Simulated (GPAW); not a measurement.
# Inequivalent k-points of a Γ-centred 6×6×6 mesh in diamond

## Problem

A band-structure program solves the electron problem separately at each k-point, so the cost of a ground-state run is nearly proportional to the number of k-points it can't obtain from others by symmetry. The crystal here is diamond: carbon in space group Fd-3m, with two atoms in the primitive cell. It is non-magnetic, and the mesh is centred on Γ.

| quantity | symbol | value | unit | origin |
| --- | --- | --- | --- | --- |
| divisions along reciprocal vector 1 | n_1 | 6 | – | setting of the run |
| divisions along reciprocal vector 2 | n_2 | 6 | – | setting of the run |
| divisions along reciprocal vector 3 | n_3 | 6 | – | setting of the run |
| order of the point group | ∣P∣ | 48 | – | from the space group |
| order of the group acting on k (point group with k → −k added) | ∣G∣ | 48 | – | from the space group |
| mesh points with k ≡ −k | F(I) | 8 | – | 2 for each even division and 1 for each odd one, multiplied |

(a) Estimate the number of inequivalent k-points by dividing the mesh by the order of the symmetry group.

(b) Find the exact number by counting the mesh points that each operation leaves in place.

(c) Find how much work symmetry saves, and how much of that saving would survive a distortion that leaves only k → −k.

## Solution

### The group that acts on k

A point operation R of the crystal gives Eₙ(Rk) = Eₙ(k), and time reversal gives Eₙ(−k) = Eₙ(k). The group G is therefore the point group with inversion added. Diamond already has an inversion centre, midway between neighbouring atoms, so time reversal adds nothing and |G| = |P| = 48. Fractional translations change the phases of the wave functions but do not act on k, so screw axes and glide planes count as plain rotations and mirrors.

### The rough division

The mesh contains

N = n₁n₂n₃ = 6 × 6 × 6 = 216 points.

A general point has |G| distinct images, and no point has more. Division therefore gives a lower bound:

N/|G| = 216/48 = 4.50

The result is not a whole number, so some mesh points must have fewer than 48 images.

### Counting fixed points

Count all pairs (R, k) for which Rk equals k up to a reciprocal-lattice vector. A point with m images is left in place by |G|/m operations, so its m images together contribute |G| pairs. Each set of equivalent points thus contributes |G|, whatever its size, and

N_irr = (1/|G|) Σ_R F(R),

where F(R) is the number of mesh points fixed by R. This is Burnside's lemma.

To find F(R), write k = k₁b₁ + k₂b₂ + k₃b₃, with each kᵢ a multiple of 1/6. Take the cell vectors along (0,1,1), (1,0,1) and (1,1,0). With ≡ meaning equality up to an integer, representative operations fix the points that satisfy these conditions:

- mirror x → −x: k₁ ≡ k₂ + k₃
- mirror x ↔ y: k₁ ≡ k₂
- twofold rotation about z: 2k₃ ≡ 0 and k₁ ≡ k₂ − k₃
- twofold rotation about [110]: k₃ ≡ 2k₁ ≡ 2k₂
- inversion: 2k₁ ≡ 2k₂ ≡ 2k₃ ≡ 0
- fourfold rotation about z: k₁ ≡ k₂ and k₃ ≡ 0
- threefold rotation about [111]: k₁ ≡ k₂ ≡ k₃
- fourfold rotoinversion about z: 4k₁ ≡ 0, k₂ ≡ −k₁ and k₃ ≡ 2k₁
- threefold rotoinversion about [111]: k₁ ≡ k₂ ≡ k₃ and 2k₁ ≡ 0

Each mirror imposes one condition and leaves two coordinates free, which gives 6 × 6 points. For the twofold rotation about z, k₃ may be 0 or 1/2 and k₂ is free, which gives 2 × 6 points. The choice k₃ = 1/2 shows why equality up to a reciprocal-lattice vector matters: those points do not lie on the axis through Γ. The other rows follow in the same way.

operations of G on this mesh, gathered by kind and by the number of mesh points that each leaves in place (from the rotation matrices in the basis of the cell: F counts the solutions of (Rᵀ − 1)k = integer vector on the mesh):

| kind of operation | number of operations | fixed points F of each | product |
| --- | --- | --- | --- |
| identity | 1 | 216 | 216 |
| mirror | 9 | 36 | 324 |
| twofold rotation | 9 | 12 | 108 |
| inversion | 1 | 8 | 8 |
| fourfold rotation | 6 | 6 | 36 |
| threefold rotation | 8 | 6 | 48 |
| fourfold rotoinversion | 6 | 2 | 12 |
| threefold rotoinversion | 8 | 2 | 16 |

Adding the last column gives

Σ_R F(R) = 768,

and hence

N_irr = 768/48 = 16.

### Why the rough division falls short

The identity alone reproduces the rough estimate; all other operations add to it. The nine mirrors contribute 324/48, or about 6.8 points, more than half of the shortfall.

For n divisions along each direction, the identity fixes n³ points and the nine mirrors together fix 9n². Their ratio is 9/n, so at n = 6 the mirrors outweigh the identity. Simple division becomes a good estimate only when n is much larger than 9.

### The saving, and what a distortion would cost

Relative to the full mesh, the saving is

N/N_irr = 216/16 = 13.5,

which is a share

η = 13.5/48 = 0.28

of the ideal factor |G|.

If a general strain removes every operation except k → −k, the points pair off, apart from the F(I) = 8 that are their own partners:

N_TR = (N + F(I))/2 = (216 + 8)/2 = 112

Of the saving by a factor of 13.5, only a factor of 216/112, or about 1.9, would survive. The count of 112 is the upper limit for any non-magnetic distortion that keeps two atoms in the primitive cell and the same divisions of the mesh. The full 216 points are needed only if k → −k is lost as well, as can happen with magnetic order and spin–orbit coupling in a crystal without an inversion centre.

| step | symbol | value | unit |
| --- | --- | --- | --- |
| points in the mesh | N | 216 | – |
| rough estimate | N/∣G∣ | 4.50 | – |
| sum of the products | Σ_R F(R) | 768 | – |
| irreducible k-points | N_irr | 16 | – |
| saving against the full mesh | N/N_irr | 13.5 | – |
| share of the ideal saving that is reached | η | 0.28 | – |
| count with time reversal alone | N_TR | 112 | – |

### Comparison with the program's reduction

| quantity | by hand | reference | unit | hand value less reference |
| --- | --- | --- | --- | --- |
| irreducible k-points, against the number that the program reduced the mesh to | 16 | 16 (a) | – | 0 |
| rough estimate, against the same number | 4.50 | 16 (a) | – | −11.5 (−72 %) |

(a) Full calculation: GPAW 26.7.0, DFT, LDA, plane waves, PAW.

The reference is the number of k-points to which GPAW reduced the same mesh. The starting structure came from the Crystallography Open Database. The fixed-point count agrees exactly, as it must if the program recognises the full group. The rough division is low by 11.5 points, or 72 %, entirely because it treats every point as general.

The agreement does not show whether the program used operations with fractional translations. With the origin on an atom, 24 operations need no such translation. They form the tetrahedral group, which lacks inversion, and time reversal then supplies the other half of G. Either route gives the same count.

### The next calculation

The count is exact for this mesh and symmetry, but it does not say whether the mesh is dense enough for a wanted accuracy. The 6×6×6 mesh served here for a band calculation at fixed density, while the ground state was computed with 12 divisions along each direction. The next calculation would be a ground state on the 6×6×6 mesh, so that the two total energies can be compared. On the denser mesh N_irr and the cost are higher, and η is higher too, because a smaller share of the points lies on mirror planes. The k-sampling error should shrink quickly as the mesh is refined, since diamond is an insulator. The sign of the change in total energy is not fixed by symmetry.

Wall times in the study that this comes from, which may hold more runs than are used here (GPAW, LDA, C, 2 atoms, cutoff 600 eV), all on 4 MPI ranks of Intel Xeon Platinum 8488C (Sapphire Rapids), shared host:

| run | k-mesh | bands | runs | wall time |
| --- | --- | --- | --- | --- |
| SCF | 12×12×12 | – | 5 | 4.9 to 8 s each |
| states at fixed density | 6×6×6 | 62 | 1 | 4.2 s |

Each time is that of one step. Some steps read the files of earlier runs, which need not all be listed here.
